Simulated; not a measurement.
# Where Cl_F puts its levels in the gap of YOF (R-3m)

Wanted: the transition levels of a substitutional impurity in YOF (R-3m), from a cell of 36 host atoms with 1 F taken out and 1 Cl put in.

Method: place-levels on PBEsol runs: charge-transition levels and formation energies with image-charge correction and potential alignment at the atomic sites.

Most raw output is cut from this account.

### Step 1. Set-up

The cell holds 36 atoms: 12 Y, 12 O, 11 F and 1 Cl. Its edges and angles: a = 7.548 Å, b = 11.323 Å, c = 6.641 Å, α = 73.5°, β = 73.5°, γ = 60.0°. It derives from YOF (space group R-3m). Nearest the centre at fractional (0.435, 0.623, 0.390): Cl11 at 0.00 Å, Y25 at 2.42 Å, Y13 at 2.42 Å, Y31 at 2.42 Å, Y8 at 2.42 Å, F18 at 2.58 Å, F30 at 2.58 Å, F36 at 2.58 Å.

Structure file:

```xyz
36
Lattice="-3.7742 6.5371 0.0000 -11.3226 0.0000 0.0000 -1.8871 1.0895 6.2730" Properties=species:S:1:pos:R:3 pbc="T T T"
Y    -1.8871    1.0895    1.4039
Y    -5.6613    3.2685    4.8691
O    -3.7742    2.1790    5.4236
O    -3.7742    2.1790    0.8494
F    -5.6613    3.2685    2.4492
F    -1.8871    1.0895    3.8238
Y    -5.6613    1.0895    1.4039
Y    -9.4355    3.2685    4.8691
O    -7.5484    2.1790    5.4236
O    -7.5484    2.1790    0.8494
Cl   -9.4355    3.2685    2.4492
F    -5.6613    1.0895    3.8238
Y    -9.4355    1.0895    1.4039
Y   -13.2096    3.2685    4.8691
O   -11.3226    2.1790    5.4236
O   -11.3226    2.1790    0.8494
F   -13.2096    3.2685    2.4492
F    -9.4355    1.0895    3.8238
Y    -3.7742    4.3581    1.4039
Y    -7.5484    6.5371    4.8691
O    -5.6613    5.4476    5.4236
O    -5.6613    5.4476    0.8494
F    -7.5484    6.5371    2.4492
F    -3.7742    4.3581    3.8238
Y    -7.5484    4.3581    1.4039
Y   -11.3226    6.5371    4.8691
O    -9.4355    5.4476    5.4236
O    -9.4355    5.4476    0.8494
F   -11.3226    6.5371    2.4492
F    -7.5484    4.3581    3.8238
Y   -11.3226    4.3581    1.4039
Y   -15.0967    6.5371    4.8691
O   -13.2096    5.4476    5.4236
O   -13.2096    5.4476    0.8494
F   -15.0967    6.5371    2.4492
F   -11.3226    4.3581    3.8238
```

Screening for the image-charge correction: ε∞ = (3.57, 3.57, 3.31), ε0 = (13.25, 13.25, 12.58), computed on the host (DFPT, PBEsol).

The cell's shortest repeat is 6.6 Å.

### Step 2. What was run first

A transition level is the Fermi level at which two charge states cost the same, so each charge needs its own total energy, at its own relaxed structure.

Each atom starts 0.08 Å or so off its site in a random direction. Forces are taken at the zone centre alone. The cell holds 1 electron more than the neutral one, with a uniform background that keeps it neutral on the whole. The electron count is odd, so at least one spin is unpaired; this run locks the moment at 1 μB.

One state's input; the others differ in charge, spin, start and seed, and in occupations where the table says so.

File qm1_M1.relax/input.yaml:

```yaml
crystal:
  lattice:
    - [-1.8870926, 3.26854026, 0.0]
    - [-3.7741852, 0.0, 0.0]
    - [-1.8870926, 1.08951342, 6.27299346]
  atoms:
    - { symbol: "Y", position: [0.25873487, 0.25873487, 0.22379538] }
    - { symbol: "Y", position: [0.74126513, 0.74126513, 0.77620462] }
    - { symbol: O, position: [0.378469, 0.378469, 0.86459301] }
    - { symbol: O, position: [0.621531, 0.621531, 0.13540699] }
    - { symbol: F, position: [0.86985517, 0.86985517, 0.3904345] }
    - { symbol: F, position: [0.13014483, 0.13014483, 0.6095655] }
  supercell: [2, 3, 1]
  defects: [{ substitution: { at: 10, symbol: Cl } }]
total_charge: -1
basis:
  ecutwfc: 420
  xc_grid: 2
hamiltonian:
  xc: pbesol
kpoints:
  mp_grid: { grid: [1, 1, 1] }
magnetization:
  spin_polarized: true
  initial_magnetization: 1
  spin_locking: { lock_magnetization: hard }
scf:
  occupations: { method: fixed }
  max_iter: 80
output:
  forces: true
  charged_corrections:
    epsilon: [3.57, 3.57, 3.31]
    static_epsilon: [13.25, 13.25, 12.58]
relax:
  f_tol: 0.02
  max_steps: 80
  random_displacement: { amplitude: 0.08, seed: 519 }
checkpoint:
  write: "../qm1_M1.relax.run"
  compress: false
  write_wavefunctions: true
  write_every: 100000
```

The run is started by

```console
$ dft run input.yaml --threads 2 --pin off --max-ram 3768MiB --backend cpu --events-out ev --progress --plain --runs-dir out
```

Defect states can disperse in a cell of this size, so the energy is taken again at a 2×2×2 shifted mesh, on the relaxed structure.

The run of this state that the levels use, under PBEsol:

File qm1_M1.point/input.yaml:

```yaml
crystal:
  checkpoint: "../qm1_M1.relax.run"
  host: checkpoint
total_charge: -1
basis:
  ecutwfc: 420
  xc_grid: 2
hamiltonian:
  xc: pbesol
kpoints:
  mp_grid: { grid: [2, 2, 2], shift: [0.5, 0.5, 0.5] }
magnetization:
  spin_polarized: true
  initial_magnetization: 1
  spin_locking: { lock_magnetization: hard }
scf:
  occupations: { method: fermi_dirac, width: 0.01 }
  max_iter: 80
output:
  forces: true
  eigenvalues: true
  charged_corrections:
    epsilon: [3.57, 3.57, 3.31]
    static_epsilon: [13.25, 13.25, 12.58]
    defect_position: [0.434739, 0.623159, 0.391566]
  eigenstates: { localisation: true }
  populations: true
  efg: {}
  band_densities: [{ bands: [v1, v1] }, { bands: [c1, c1] }]
  write_density: true
  write_potential: true
  volumetric_format: npy
  elf: true
checkpoint:
  read: "../qm1_M1.relax.run"
  write: "../qm1_M1.point.run"
  compress: false
  write_wavefunctions: false
  write_every: 100000
```

Relaxations under PBEsol at the zone centre alone; times on 2 threads of Arm Neoverse V2, shared host:

```csv
charge,moment (μB),occupations,outcome,steps,largest displacement against the far atoms (Å),time
−1,1,fixed,converged,10,0.26,76 s
0,0,fixed,converged,9,0.24,32 s
+1,1,fixed,converged,9,0.20,87 s
```

Single points under PBEsol at a 2×2×2 shifted mesh; times on 2 threads of Arm Neoverse V2, shared host:

```csv
charge,moment (μB),occupations,outcome,time
−1,1,fermi-dirac,converged,1.8 min
0,0,fermi-dirac,converged,49 s
+1,1,fermi-dirac,converged,2.1 min
```

Distances (Å) from Cl11 to the nearest atoms after relaxation with PBEsol:

```csv
charge,moment (μB),1.,2.,3.,4.,5.,6.
−1,1,Y 2.53,Y 2.56,Y 2.61,F 2.63,Y 2.64,F 2.67
0,0,Y 2.53,Y 2.55,Y 2.60,Y 2.61,F 2.65,F 2.68
+1,1,Y 2.54,Y 2.57,Y 2.61,Y 2.61,F 2.65,F 2.66
```

### Step 3. place-levels, PBEsol

A charged cell interacts with its images and the background, and its potential has another zero than the host's. place-levels removes the first by a point-charge model, screened by the static dielectric constant since the ions have relaxed around the charge, and the second by comparing potentials at atoms far from the defect.

The host is a run of the defect-free crystal in the same cutoffs, grids and k-points, so that basis and sampling errors cancel in part in the differences. The host is run in a cell of 18 atoms on a matching mesh. Its band edges are searched through the zone by a band path, so the gap is smaller than, or equal to, that on the mesh. Chemical potentials are energies per atom of F (F2 molecule) and Cl (Cl2 molecule), run with the same functional and cutoff.

File levels.point.yaml:

```yaml
host:
  run: host.point.run
states: [qm1_M1.point.run, q0.point.run, qp1_M1.point.run]
geometry_from:
  qm1_M1.point.run: qm1_M1.relax.run
  q0.point.run: q0.relax.run
  qp1_M1.point.run: qp1_M1.relax.run
  host.point.run: host.relax.run
chemical_potentials:
  F:
    energy: -797.642924
    dataset: <sha256 of the dataset>
  Cl:
    energy: -1060.711994
    dataset: "<sha256 of the dataset>"
```

The run is started by

```console
$ dft place-levels levels.point.yaml -- --threads 2 --pin off --max-ram 3768MiB
```

It took 0.15 s on 2 threads of Arm Neoverse V2, shared host.

Under PBEsol the gap is 4.95 eV, (+1/0) -0.02 (outside the gap) (with band filling), (0/−1) 5.02 (outside the gap) eV.

Levels between the charges placed, in eV above the valence top:

```csv
,gap (eV),(+1/0),(0/−1)
PBEsol,4.95,-0.02,5.02
```

Corrections by state:

```csv
charge,moment (μB),image terms and alignment (eV),band filling (eV),ε used,"over the lowest of its charge, as the program ranks them, band filling apart (eV)"
+1,1.0,0.301,-0.069,"principal values (12.58, 13.25, 13.25)",0.000
0,0.0,0.000,-,-,0.000
−1,1.0,-0.110,-,"principal values (12.58, 13.25, 13.25)",0.000
```

From the program's caveats on the states, each cut to its opening words:

- charge +1 (1 μB), −1 (1 μB): how wide its charge is, is not read beside other atoms or cores, and a band state would take no correction
- charge +1 (1 μB): a band-filling correction moves a carrier to the host's band edge, which changes its energy by -0.069 eV
- charge +1 (1 μB): the host's ions (past the first shell or, of a walk that freed a part, those that it held) aren't shown at rest: they stand up to 0.099 Å off their sites, 0.97 [...]
- charge +1 (1 μB): its displacements don't fall off away from the defect: farther atoms stand 0.048 Å off the host's places
- charge 0: its displacements don't fall off away from the defect: farther atoms stand 0.031 Å off the host's places
- charge −1 (1 μB): its alignment with the host at atomic sites is doubtful: the mean over the far sites moves by -0.0542 eV from their farther parts to their nearer, more than [...]
- charge −1 (1 μB): the host's ions (past the first shell or, of a walk that freed a part, those that it held) aren't shown at rest: they stand up to 0.108 Å off their sites, 0.77 [...]
- charge −1 (1 μB): the far atoms show a dipole or second moment of the defect's charge, for which the correction takes or leaves out 0.172 eV: further moments aren't read, and [...]
- charge −1 (1 μB): its sublattices stand up to 0.0336 Å off the host's, which by the two runs' forces adds about -0.01 eV to its energy against the host's, and moves the band [...]
- charge −1 (1 μB): its displacements don't fall off away from the defect: farther atoms stand 0.071 Å off the host's places

Formation energies (eV), elemental references (Δμ(F) = 0.00 eV, Δμ(Cl) = 0.00 eV):

```csv
charge,Fermi level at the valence top,at the conduction bottom
+1,4.12,9.06
0,4.10,4.10
−1,9.11,4.17
```

### Step 4. Effect of the sampling

The relaxations' own energies give the levels at their sampling, for comparison.

File levels.relax_mesh.yaml:

```yaml
host:
  run: host.relax.run
states: [qm1_M1.relax.run, q0.relax.run, qp1_M1.relax.run]
chemical_potentials:
  F:
    energy: -797.642924
    dataset: <sha256 of the dataset>
  Cl:
    energy: -1060.711994
    dataset: "<sha256 of the dataset>"
```

The run is started by

```console
$ dft place-levels levels.relax_mesh.yaml -- --threads 2 --pin off --max-ram 3768MiB
```

Elapsed: 0.08 s, on 2 threads.

Levels between neighbouring charges, in eV above the valence top:

```csv
,gap (eV),(+1/0),(0/−1)
the zone centre alone,4.92,0.00,4.99
a 2×2×2 shifted mesh,4.95,-0.02,5.02
```

Going from the zone centre alone to a 2×2×2 shifted mesh moves the levels that carry no band-filling term by up to 0.03 eV and formation energies against the elements by up to 0.06 eV; band-filling terms, which differ between samplings, are in these energies.

### Step 5. Placing the levels, LDA

LDA on the same structure is run to see how far the result rests on the functional, though not on the errors that semilocal functionals share; the sampling changes too, to the zone centre alone, so differences hold both changes.

qm1_M1.lda/input.yaml, as its differences from qm1_M1.point/input.yaml of step 2:

```diff
@@ -8,5 +8,5 @@
 hamiltonian:
-  xc: pbesol
+  xc: lda
 kpoints:
-  mp_grid: { grid: [2, 2, 2], shift: [0.5, 0.5, 0.5] }
+  mp_grid: { grid: [1, 1, 1] }
 magnetization:
@@ -34,4 +34,3 @@
 checkpoint:
-  read: "../qm1_M1.relax.run"
-  write: "../qm1_M1.point.run"
+  write: "../qm1_M1.lda.run"
   compress: false
```

Run time: 26 s. Hardware: 2 threads; peak memory 0.84 GiB; 50 s of CPU time.

File levels.lda.yaml:

```yaml
host:
  run: host.lda.run
states: [qm1_M1.lda.run, q0.lda.run, qp1_M1.lda.run]
geometry_from:
  qm1_M1.lda.run: qm1_M1.relax.run
  q0.lda.run: q0.relax.run
  qp1_M1.lda.run: qp1_M1.relax.run
  host.lda.run: host.relax.run
chemical_potentials:
  F:
    energy: -790.693682
    dataset: <sha256 of the dataset>
  Cl:
    energy: -1043.763907
    dataset: "<sha256 of the dataset>"
```

The run is started by

```console
$ dft place-levels levels.lda.yaml -- --threads 2 --pin off --max-ram 3768MiB
```

Run time: 0.15 s. Hardware: 2 threads.

Under LDA the gap is 4.86 eV, (+1/0) 0.00 (with band filling), (0/−1) 5.06 (outside the gap) eV.

### Step 6. Another choice

A choice is tested by changing it alone.

levels.try0.yaml is levels.point.yaml with these lines changed:

```diff
+epsilon: 4.63
+static_epsilon: 17.32
```

The run is started by

```console
$ dft place-levels levels.try0.yaml -- --threads 2 --pin off --max-ram 3768MiB
```

Wall time 0.15 s (2 threads of Arm Neoverse V2, shared host).

The change: single dielectric constants in place of the tensors, a third over their means.

Levels in eV above the valence top; the changed ones are not the defect's:

```csv
,gap (eV),(+1/0),(0/−1)
changed,4.95,-0.02,4.98
as set up,4.95,-0.02,5.02
```

The largest shift is 0.03 eV, band-filling terms included.

### Step 7. Cost and result

Levels between neighbouring charges, in eV above each run's own valence top:

```csv
,gap (eV),(+1/0),(0/−1),CPU time a state at this stage (restarts are quicker than cold starts)
"PBEsol, 2×2×2 shifted mesh",4.95,-0.02,5.02,3.1 min
"LDA on PBEsol structures, zone centre alone",4.86,0.00,5.06,38 s
```

### Step 8. Summary of results

| Item | Value |
| --- | --- |
| gap of the host | 4.95 eV (PBEsol) |
| level (plus 1/0) | 0.02 eV below the valence top (-0.09 eV above the valence top without the band-filling term) |
| level (0/minus 1) | 5.02 eV above the valence top, past the conduction bottom |
| lowest of the charges placed, just above the valence top (0.02 eV) | 0 |
| lowest of the charges placed, just below the conduction bottom (0.02 eV) | 0 |
| lowest formation energy at mid-gap of the charges run, elemental references | 4.10 eV |

**Reading.** Of the charges placed (−1, 0 and +1), 0 is the lowest from 0.02 eV above the valence top to 0.02 eV below the conduction bottom, a gap of 4.95 eV. (0/−1) lies 0.07 eV from a band edge, less than the doubt on such levels. States placed: +1 at 1 μB; 0 at 0 μB; −1 at 1 μB. Other spin states or structures, where not listed, weren't placed. The program finds carriers beyond a band edge of the host and adds a band-filling term at charge +1 (-0.07 eV); steps to such a charge show no bound level, and a defect level inside a band would be read the same way. Cl is taken at its element; compounds, which aren't counted here, bound the chemical potentials and would shift these formation energies. Going from the zone centre alone to a 2×2×2 shifted mesh moves the levels that carry no band-filling term by up to 0.03 eV and formation energies against the elements by up to 0.06 eV; band-filling terms, which differ between samplings, are in these energies. The program doubts the alignment of potentials for at least one state, a sign that the cell is small. Keep in mind: the images are only 6.6 Å apart; PBEsol makes the gap too small and tends to spread out bound carriers; where a gas molecule sets a chemical potential or the host's formation energy, its binding is uncorrected; force components of up to 0.32 eV/Å remain in a run at the final settings.

[Logs are printed without paths, hosts, clocks, repeated set-up lines and the standing remarks that a program may print on its own settings, such as how far it seeks lower states.]

[Hosts, paths, dates, database ids (printed as entryN), source tags and the programs' standing remarks are cut or masked in the printed files.]

[Where a table of states has a column of steps, it counts the stored structures, which are thinned; the runs took as many ionic steps or more.]

[A defect's name tells the site on which it was built; relaxed atoms can leave that site.]

[For some hosts the program warned that the k-mesh of the response run may be too coarse for force constants and the static dielectric constant; such warnings are not shown here.]
